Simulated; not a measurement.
## Na_Al in Al2O3 (R-3c), charge −2

How does the lattice of Al2O3 (R-3c) respond to Na_Al at charge −2, and which states lie at the filling edge? The model is a cell of 80 host atoms with 1 Al taken out and 1 Na put in.

Program: an electronic-structure code. Level of theory: plane-wave PAW DFT, PBEsol; relaxation and single points of a defect supercell at fixed charge in a uniform background. Results are calculated unless marked as measured.

### 1. The starting structure

The cell holds 80 atoms: 31 Al, 1 Na and 48 O. Cell: a = 10.278 Å, b = 10.278 Å, c = 10.278 Å, α = 55.3°, β = 55.3°, γ = 55.3°. It derives from Al2O3 (space group R-3c). Nearest the centre at fractional (0.426, 0.426, 0.426): Na2 at 0.00 Å, O49 at 1.86 Å, O20 at 1.86 Å, O26 at 1.86 Å, O47 at 1.97 Å, O25 at 1.97 Å, O18 at 1.97 Å, Al1 at 2.66 Å. The cell carries charge −2.

Known beforehand: the electronic dielectric constant, (3.29, 3.29, 3.26), and the static one, (9.66, 9.66, 11.75), from a response run on this crystal (DFPT, PBEsol) at that run's own cell.

The cell's shortest repeat is 9.5 Å.

### 2. Relaxing the atoms, PBEsol

Each atom starts 0.05 Å or so off its site in a random direction: a symmetric start keeps its symmetry, and would miss off-centre moves and Jahn–Teller distortions. Forces are taken at one point at (¼, ¼, ¼). The cell holds 2 electrons more than the neutral one, with a uniform background that keeps it neutral on the whole.

Input file qm2.relax/input.yaml:

```yaml
crystal:
  lattice:
    - [4.77330533, 2.75586912, 8.67524507]
    - [-4.77330533, 2.75586912, 8.67524507]
    - [0.0, -5.51173823, 8.67524507]
  atoms:
    - { symbol: Al, position: [0.3239766, 0.3239766, 0.3239766] }
    - { symbol: Na, position: [0.4260234, 0.4260234, 0.4260234] }
    - { symbol: Al, position: [0.0739766, 0.0739766, 0.0739766] }
    - { symbol: Al, position: [0.1760234, 0.1760234, 0.1760234] }
    - { symbol: O, position: [0.22208415, 0.02791585, 0.375] }
    - { symbol: O, position: [0.47208415, 0.125, 0.27791585] }
    - { symbol: O, position: [0.02791585, 0.375, 0.22208415] }
    - { symbol: O, position: [0.375, 0.22208415, 0.02791585] }
    - { symbol: O, position: [0.125, 0.27791585, 0.47208415] }
    - { symbol: O, position: [0.27791585, 0.47208415, 0.125] }
    - { symbol: Al, position: [0.3239766, 0.3239766, 0.8239766] }
    - { symbol: Al, position: [0.4260234, 0.4260234, 0.9260234] }
    - { symbol: Al, position: [0.0739766, 0.0739766, 0.5739766] }
    - { symbol: Al, position: [0.1760234, 0.1760234, 0.6760234] }
    - { symbol: O, position: [0.22208415, 0.02791585, 0.875] }
    - { symbol: O, position: [0.47208415, 0.125, 0.77791585] }
    - { symbol: O, position: [0.02791585, 0.375, 0.72208415] }
    - { symbol: O, position: [0.375, 0.22208415, 0.52791585] }
    - { symbol: O, position: [0.125, 0.27791585, 0.97208415] }
    - { symbol: O, position: [0.27791585, 0.47208415, 0.625] }
    - { symbol: Al, position: [0.3239766, 0.8239766, 0.3239766] }
    - { symbol: Al, position: [0.4260234, 0.9260234, 0.4260234] }
    - { symbol: Al, position: [0.0739766, 0.5739766, 0.0739766] }
    - { symbol: Al, position: [0.1760234, 0.6760234, 0.1760234] }
    - { symbol: O, position: [0.22208415, 0.52791585, 0.375] }
    - { symbol: O, position: [0.47208415, 0.625, 0.27791585] }
    - { symbol: O, position: [0.02791585, 0.875, 0.22208415] }
    - { symbol: O, position: [0.375, 0.72208415, 0.02791585] }
    - { symbol: O, position: [0.125, 0.77791585, 0.47208415] }
    - { symbol: O, position: [0.27791585, 0.97208415, 0.125] }
    - { symbol: Al, position: [0.3239766, 0.8239766, 0.8239766] }
    - { symbol: Al, position: [0.4260234, 0.9260234, 0.9260234] }
    - { symbol: Al, position: [0.0739766, 0.5739766, 0.5739766] }
    - { symbol: Al, position: [0.1760234, 0.6760234, 0.6760234] }
    - { symbol: O, position: [0.22208415, 0.52791585, 0.875] }
    - { symbol: O, position: [0.47208415, 0.625, 0.77791585] }
    - { symbol: O, position: [0.02791585, 0.875, 0.72208415] }
    - { symbol: O, position: [0.375, 0.72208415, 0.52791585] }
    - { symbol: O, position: [0.125, 0.77791585, 0.97208415] }
    - { symbol: O, position: [0.27791585, 0.97208415, 0.625] }
    - { symbol: Al, position: [0.8239766, 0.3239766, 0.3239766] }
    - { symbol: Al, position: [0.9260234, 0.4260234, 0.4260234] }
    - { symbol: Al, position: [0.5739766, 0.0739766, 0.0739766] }
    - { symbol: Al, position: [0.6760234, 0.1760234, 0.1760234] }
    - { symbol: O, position: [0.72208415, 0.02791585, 0.375] }
    - { symbol: O, position: [0.97208415, 0.125, 0.27791585] }
    - { symbol: O, position: [0.52791585, 0.375, 0.22208415] }
    - { symbol: O, position: [0.875, 0.22208415, 0.02791585] }
    - { symbol: O, position: [0.625, 0.27791585, 0.47208415] }
    - { symbol: O, position: [0.77791585, 0.47208415, 0.125] }
    - { symbol: Al, position: [0.8239766, 0.3239766, 0.8239766] }
    - { symbol: Al, position: [0.9260234, 0.4260234, 0.9260234] }
    - { symbol: Al, position: [0.5739766, 0.0739766, 0.5739766] }
    - { symbol: Al, position: [0.6760234, 0.1760234, 0.6760234] }
    - { symbol: O, position: [0.72208415, 0.02791585, 0.875] }
    - { symbol: O, position: [0.97208415, 0.125, 0.77791585] }
    - { symbol: O, position: [0.52791585, 0.375, 0.72208415] }
    - { symbol: O, position: [0.875, 0.22208415, 0.52791585] }
    - { symbol: O, position: [0.625, 0.27791585, 0.97208415] }
    - { symbol: O, position: [0.77791585, 0.47208415, 0.625] }
    - { symbol: Al, position: [0.8239766, 0.8239766, 0.3239766] }
    - { symbol: Al, position: [0.9260234, 0.9260234, 0.4260234] }
    - { symbol: Al, position: [0.5739766, 0.5739766, 0.0739766] }
    - { symbol: Al, position: [0.6760234, 0.6760234, 0.1760234] }
    - { symbol: O, position: [0.72208415, 0.52791585, 0.375] }
    - { symbol: O, position: [0.97208415, 0.625, 0.27791585] }
    - { symbol: O, position: [0.52791585, 0.875, 0.22208415] }
    - { symbol: O, position: [0.875, 0.72208415, 0.02791585] }
    - { symbol: O, position: [0.625, 0.77791585, 0.47208415] }
    - { symbol: O, position: [0.77791585, 0.97208415, 0.125] }
    - { symbol: Al, position: [0.8239766, 0.8239766, 0.8239766] }
    - { symbol: Al, position: [0.9260234, 0.9260234, 0.9260234] }
    - { symbol: Al, position: [0.5739766, 0.5739766, 0.5739766] }
    - { symbol: Al, position: [0.6760234, 0.6760234, 0.6760234] }
    - { symbol: O, position: [0.72208415, 0.52791585, 0.875] }
    - { symbol: O, position: [0.97208415, 0.625, 0.77791585] }
    - { symbol: O, position: [0.52791585, 0.875, 0.72208415] }
    - { symbol: O, position: [0.875, 0.72208415, 0.52791585] }
    - { symbol: O, position: [0.625, 0.77791585, 0.97208415] }
    - { symbol: O, position: [0.77791585, 0.97208415, 0.625] }
  host:
    repeats: [2, 2, 2]
    atoms:
      - { symbol: Al, position: [0.6479532, 0.6479532, 0.6479532] }
      - { symbol: Al, position: [0.8520468, 0.8520468, 0.8520468] }
      # ... 8 more atoms of the perfect host
total_charge: -2
basis:
  ecutwfc: 420
  xc_grid: 2
hamiltonian:
  xc: pbesol
  pseudopotentials: { kind: paw, paw: { folder: soft_1 }, xc_functional: pbe }
kpoints:
  mp_grid: { grid: [1, 1, 1], shift: [0.25, 0.25, 0.25] }
scf:
  occupations: { method: fixed }
  max_iter: 60
output:
  forces: true
  charged_corrections:
    epsilon: [3.29, 3.29, 3.26]
    static_epsilon: [9.66, 9.66, 11.75]
    defect_position: [0.426023, 0.426023, 0.426023]
relax:
  f_tol: 0.02
  max_steps: 80
  random_displacement: { amplitude: 0.05, seed: 1172 }
checkpoint:
  write: "../qm2.relax.run"
  compress: false
  write_wavefunctions: true
  write_every: 100000
```

Started as:

```sh
dft run input.yaml --threads 4 --pin off --max-ram 7536MiB --backend cpu --events-out ev --progress --plain --runs-dir out
```

Numbers of over 12 decimals in the logs are rounded to 6 here.

The program printed:

```text
[... repeated set-up lines and file paths are left out, and long positions are rounded to six places ...]
Engine: dft, aarch64-unknown-linux-gnu
Pseudopotentials: kind: paw
Pseudopotential: Al, paw, valence charge 3, recommended cutoff 420 eV (normal), soft_1/Al.paw
Pseudopotential: Na, paw, valence charge 9, recommended cutoff 420 eV (normal), soft_1/Na.paw
Pseudopotential: O, paw, valence charge 6, recommended cutoff 420 eV (normal), soft_1/O.paw
Functional definition: PBEsol
  exchange = pbesol_x
  correlation = pbesol_c
Crystal: 80 atoms, lattice volume = 684.717 Å³
Basis set: ecut = 420 eV, 13355 PW (Γ), exchange–correlation on 144×144×144 points (8 copies of the dense FFT grid, shifted against one another)
Bands: 276, of which v1, the nominal top of the filled ones, is band 196 counted from 1 (195 counted from 0)
Symmetry: 1 space group operations
k-points: 1
Non-local potential: Al, projectors of the file, l = 0: 2, l = 1: 2, l = 2: 1
Non-local potential: Na, projectors of the file, l = 0: 3, l = 1: 2, l = 2: 1
Non-local potential: O, projectors of the file, l = 0: 2, l = 1: 2, l = 2: 1
PAW form: soft (Blöchl's): semilocal exchange-correlation on the pseudo side does not see the compensation charge
PAW frozen core: Al, regenerated for the run's functional, and the local potential with it (the file was generated under x = pbe(κ = 0.804, μ = 0.219515), c = pbe(β = 0.066725))
PAW frozen core: Na, regenerated for the run's functional, and the local potential with it (the file was generated under x = pbe(κ = 0.804, μ = 0.219515), c = pbe(β = 0.066725))
PAW frozen core: O, regenerated for the run's functional, and the local potential with it (the file was generated under x = pbe(κ = 0.804, μ = 0.219515), c = pbe(β = 0.066725))
PAW one-centre angular grid: Al, 110 points (default); XC on 64 Gauss nodes
PAW one-centre angular grid: Na, 110 points (default); XC on 64 Gauss nodes
PAW one-centre angular grid: O, 110 points (default); XC on 64 Gauss nodes
Initial density: superposition of atomic densities (chi_scale 0.1, normalization cell, long waves kept (reshape's long-wave potential 0.21 eV rms))
Initial wavefunctions: pseudopotential atomic-orbital guess
Functional: x = pbesol(κ = 0.804, μ = 0.123457), c = pbesol(β = 0.046)
SCF iter   1: F=—  HF=-44779.570761 eV  |F-HF|=—  |Δ(HF+E_count)|=         —  Δρ=1.11e-1  dr2=9.51e1  ethr=3.10e-3  ⟨swp⟩=5.0  Hψ=833  notcnv=0  defer=78
preconditioner: auto → Resta (q_TF=auto, 2.486 Å⁻¹)  ε∞=3.3  [insulator: Δε(μ)=7.009 eV  Ē_g=18.570 eV  n_scr=174 (ndim 8)  ℏωp=28.0 eV  f_vac=0.000  ε∞_Penn≈3.3]
SCF iter   2: F=—  HF=-44754.444668 eV  |F-HF|=—  |Δ(HF+E_count)|=    2.51e1  Δρ=4.26e-2  dr2=9.61e0  ethr=3.10e-3  ⟨swp⟩=3.0  Hψ=488  notcnv=0  defer=78
SCF iter   3: F=—  HF=-44751.900993 eV  |F-HF|=—  |Δ(HF+E_count)|=    2.54e0  Δρ=1.92e-2  dr2=2.19e0  ethr=2.45e-3  ⟨swp⟩=2.0  Hψ=477  notcnv=0  defer=78
SCF iter   4: F=—  HF=-44751.329703 eV  |F-HF|=—  |Δ(HF+E_count)|=   5.71e-1  Δρ=2.68e-3  dr2=3.74e-2  ethr=5.59e-4  ⟨swp⟩=2.0  Hψ=323  notcnv=0  defer=78
SCF iter   5: F=—  HF=-44751.333723 eV  |F-HF|=—  |Δ(HF+E_count)|=   4.02e-3  Δρ=1.55e-3  dr2=1.22e-2  ethr=9.53e-6  ⟨swp⟩=3.0  Hψ=483  notcnv=0  defer=78
SCF iter   6: F=—  HF=-44751.331842 eV  |F-HF|=—  |Δ(HF+E_count)|=   1.88e-3  Δρ=4.69e-4  dr2=1.07e-3  ethr=3.12e-6  ⟨swp⟩=2.0  Hψ=357  notcnv=0  defer=78
SCF iter   7: F=—  HF=-44751.332368 eV  |F-HF|=—  |Δ(HF+E_count)|=   5.26e-4  Δρ=9.86e-5  dr2=6.52e-5  ethr=2.73e-7  ⟨swp⟩=2.0  Hψ=363  notcnv=0  defer=78
SCF iter   8: F=—  HF=-44751.332388 eV  |F-HF|=—  |Δ(HF+E_count)|=   2.00e-5  Δρ=5.05e-5  dr2=1.27e-5  ethr=2.55e-9  ⟨swp⟩=4.0  Hψ=836  notcnv=0
SCF iter   9: F=-44751.332386 eV  HF=-44751.332386 eV  |F-HF|=1.95e-7  |Δ(HF+E_count)|=   1.96e-6  Δρ=1.28e-5  dr2=8.13e-7  ethr=2.55e-9  ⟨swp⟩=4.0  Hψ=715  notcnv=0
SCF 1 converged in 9 iterations: F = -44751.332386 eV  dr2 = 8.13e-7
  greatest PAW one-centre occupation: 1.004 electrons in one spin orbital (limit 2), on the Na atom at site 1 (counted from 0), in its partial waves of l = 1
relax step   1: F+E_penalty+E_count = -44751.33238593 eV  Δ(F+E_penalty+E_count) = +0.000e0 eV  max|allowed force component| = 5.144e0 eV/Å  Δτ_max = 0.0000 Å  (9 SCF iters, dr2 threshold 1.00e-5 eV, accepted)
[... the SCF cycles and remarks between the steps are left out from here to the last step ...]
relax step   2: F+E_penalty+E_count = -44755.72554420 eV  Δ(F+E_penalty+E_count) = -4.393e0 eV  max|allowed force component| = 2.711e0 eV/Å  Δτ_max = 0.1145 Å  (6 SCF iters, dr2 threshold 1.00e-4 eV, accepted)
relax step   3: F+E_penalty+E_count = -44757.72851721 eV  Δ(F+E_penalty+E_count) = -2.003e0 eV  max|allowed force component| = 8.203e-1 eV/Å  Δτ_max = 0.1331 Å  (6 SCF iters, dr2 threshold 1.00e-4 eV, accepted)
relax step   4: F+E_penalty+E_count = -44757.78564174 eV  Δ(F+E_penalty+E_count) = -5.712e-2 eV  max|allowed force component| = 1.557e-1 eV/Å  Δτ_max = 0.0864 Å  (5 SCF iters, dr2 threshold 6.16e-5 eV, accepted)
relax step   5: F+E_penalty+E_count = -44757.78996147 eV  Δ(F+E_penalty+E_count) = -4.320e-3 eV  max|allowed force component| = 1.360e-2 eV/Å  Δτ_max = 0.0176 Å  (5 SCF iters, dr2 threshold 1.51e-6 eV, accepted)
iter 1 solved again at ethr=1.10e-10 eV; its pass at ethr=3.10e-3 eV (dr2=4.31e-7 eV) is discarded
SCF iter   1: F=—  HF=-44757.789953 eV  |F-HF|=—  |Δ(HF+E_count)|=         —  Δρ=7.92e-6  dr2=4.29e-7  ethr=1.10e-10  ⟨swp⟩=1.0  Hψ=627  notcnv=0  defer=74
SCF iter   2: F=—  HF=-44757.789962 eV  |F-HF|=—  |Δ(HF+E_count)|=   8.24e-6  Δρ=4.08e-6  dr2=1.54e-7  ethr=1.09e-10  ⟨swp⟩=3.0  Hψ=395  notcnv=0  defer=74
SCF iter   3: F=-44757.789962 eV  HF=-44757.789962 eV  |F-HF|=1.43e-8  |Δ(HF+E_count)|=   1.08e-8  Δρ=2.32e-6  dr2=3.38e-8  ethr=2.55e-11  ⟨swp⟩=4.0  Hψ=863  notcnv=0
SCF 6 converged in 3 iterations: F = -44757.789962 eV  dr2 = 3.38e-8
relax step   6: F+E_penalty+E_count = -44757.78996155 eV  Δ(F+E_penalty+E_count) = -8.210e-8 eV  max|allowed force component| = 1.329e-2 eV/Å  Δτ_max = 0.0000 Å  (3 SCF iters, accepted)
NSCF: frozen V_eff on 1 k-points
the band table was solved once a step of the walk had ended and its energy, with any forces and stress, was formed, with the checks that follow a solve (1418 applications of the Hamiltonian). They found nothing against the state; [...]
SCF converged after 3 iterations
Free energy (F): -44757.789962 eV
Harris-Foulkes:  -44757.789962 eV  (|F-HF|=1.43e-8)
Internal energy: -44757.789962 eV  (E = F + TS)
E sigma→0 (E₀):  -44757.789962 eV
Fermi energy:    7.913459 eV
--- Per-component energies (eV) ---
  E_band       = 301.132385
  E_kinetic    = 9223.739434
  E_local      = -17051.204857  (includes V_loc(G=0)·N_el)
  E_nonlocal   = 3108.620130
  E_hartree    = 6403.675754
  E_xc         = -4700.600431
  E_vxc        = -5460.017815  (∫ρ·V_xc dr)
  E_paw        = -22012.572433  (= ΣΔE_a)
  E_vpaw       = -2327.400797  (= ΣTr[D̂ρ^β])
  E_aug_tail   = 0.038213  (compensation charges beyond the density's cutoff)
  E_ewald      = -19731.827596
  E_core_change = 2.341825  (= ΣΔE_core)
  E_smearing   = -0.000000  (= −TS)
  E_closure    = -0.000000  (closes the sum)
  E_deformation_potential = -37.058500  (in the stress; not in F)
  Σ components = -44757.789962   (vs F -44757.789962, Δ=0.00e0)
--- Forces (eV/Å), atoms counted from 1 ---
  atom   1  Al     0.00138289    -0.00013120     0.00902247
  atom   2  Na     0.00010906     0.00029573     0.01329271
  [... 15 atoms left out ...]
  atom  18  O     -0.00183359     0.00403236     0.00631675
  [... 1 atom left out ...]
  atom  20  O     -0.00181242     0.00172112    -0.00776131
  [... 4 atoms left out ...]
  atom  25  O      0.00323891     0.00014596     0.00499499
  atom  26  O      0.00441229     0.00159340    -0.00802990
  [... 20 atoms left out ...]
  atom  47  O     -0.00232969    -0.00427910     0.00789809
  [... 1 atom left out ...]
  atom  49  O     -0.00091141    -0.00254831    -0.00751651
  [... 3 atoms left out ...]
  atom  53  Al     0.00151281     0.00110223     0.00088205
  [... 9 atoms left out ...]
  atom  63  Al    -0.00124703     0.00023285     0.00111939
  [... 17 atoms left out ...]
  max |Σ_I F_I| component: 1.16e-4 eV/Å
--- Charged-cell corrections in eV (Makov–Payne, q = -2.000 e, ε = [9.660, 9.660, 11.750]) ---
  F (periodic)     = -44757.789962  (uncorrected; the corrections below are reported, never added to it)
  E_corr1          = +0.915199  (monopole, q²α_M/2ε̄L, of the cell on which ε is isotropic)
  F Makov-Payne    = -44756.874763  (F + E_corr1; no measured alignment; for a localised charge, not one spread in a band: unchecked)
  no potential alignment in this run, which stands beside a crystal: run the host's input off dft write-host-input, and read the two finished runs by dft place-levels (neither reads a slab, a wire or a sheet, whose cell leaves a vacuum)
--- Band table (eV) ---
  k-point 0: bands = ["-39.2238", "-11.6753", "-11.6072", "-11.6067", [... 268 left out ...] "20.5456", "20.5474", "20.6536", "20.6933"]
--- Relaxed structure (6 steps of the walk, 6 accepted, 0 SCFs on fresh bases) ---
  F+E_penalty+E_count = -44757.78996155 eV   max|allowed force component| = 1.329e-2 eV/Å
  atoms:
    - { symbol: Al, position: [0.328183, 0.328295, 0.329182] }
    - { symbol: Na, position: [0.431326, 0.431429, 0.432327] }
    [... 15 atoms left out ...]
    - { symbol: O, position: [0.374108, 0.206433, 0.531687] }
    [... 1 atom left out ...]
    - { symbol: O, position: [0.254260, 0.476551, 0.649792] }
    [... 4 atoms left out ...]
    - { symbol: O, position: [0.206346, 0.530784, 0.375113] }
    - { symbol: O, position: [0.476423, 0.648907, 0.255266] }
    [... 20 atoms left out ...]
    - { symbol: O, position: [0.530682, 0.374214, 0.207310] }
    [... 1 atom left out ...]
    - { symbol: O, position: [0.648788, 0.254360, 0.477446] }
    [... 3 atoms left out ...]
    - { symbol: Al, position: [0.571438, 0.080632, 0.570254] }
    [... 9 atoms left out ...]
    - { symbol: Al, position: [0.569248, 0.571547, 0.081531] }
    [... 17 atoms left out ...]
```

Wall time 42 s (4 threads of Arm Neoverse V2, shared host); peak memory 1.4 GiB; 2.6 min of CPU time.

Step by step:

| step | energy less that of the first step (eV) | largest force component (eV/Å) |
| --- | --- | --- |
| 1 | 0.0000 | 5.1441 |
| 2 | -4.3932 | 2.7108 |
| 3 | -6.3961 | 0.8203 |
| 4 | -6.4533 | 0.1557 |
| 5 | -6.4576 | 0.0136 |
| 6 | -6.4576 | 0.0133 |

The atoms that moved most (Å, from the sites as typed, ahead of the random displacement, the mean shift of all atoms taken out):

| atom | dx | dy | dz | length |
| --- | --- | --- | --- | --- |
| O26 | -0.093 | 0.208 | 0.051 | 0.233 |
| O20 | -0.134 | -0.184 | 0.051 | 0.233 |
| O49 | 0.226 | -0.024 | 0.051 | 0.233 |
| Na2 | 0.000 | 0.000 | 0.150 | 0.150 |
| O47 | 0.017 | 0.092 | -0.109 | 0.144 |
| O18 | 0.071 | -0.061 | -0.109 | 0.143 |
| O25 | -0.088 | -0.031 | -0.109 | 0.143 |
| Al1 | 0.000 | 0.000 | 0.121 | 0.121 |

The largest force component ends at 0.0133 eV/Å, within the tolerance of 0.02 eV/Å. The energy fell by 6.46 eV, counted from the randomly displaced start.

Neighbours of Na2 at the end:

| atom | distance (Å) |
| --- | --- |
| O49 | 2.029 |
| O20 | 2.029 |
| O26 | 2.029 |
| O25 | 2.217 |
| O18 | 2.217 |
| O47 | 2.217 |
| Al1 | 2.684 |
| Al33 | 2.773 |
| Al63 | 2.773 |
| Al53 | 2.773 |

(Continued in part 2 of 2.)

[Logs are printed without paths, hosts, clocks, repeated set-up lines and the standing remarks that a program may print on its own settings, such as how far it seeks lower states.]

[Hosts, paths, dates, database ids (printed as entryN), source tags and the programs' standing remarks are cut or masked in the printed files.]

[A defect's name tells the site on which it was built; relaxed atoms can leave that site.]

[For some hosts the program warned that the k-mesh of the response run may be too coarse for force constants and the static dielectric constant; such warnings are not shown here.]
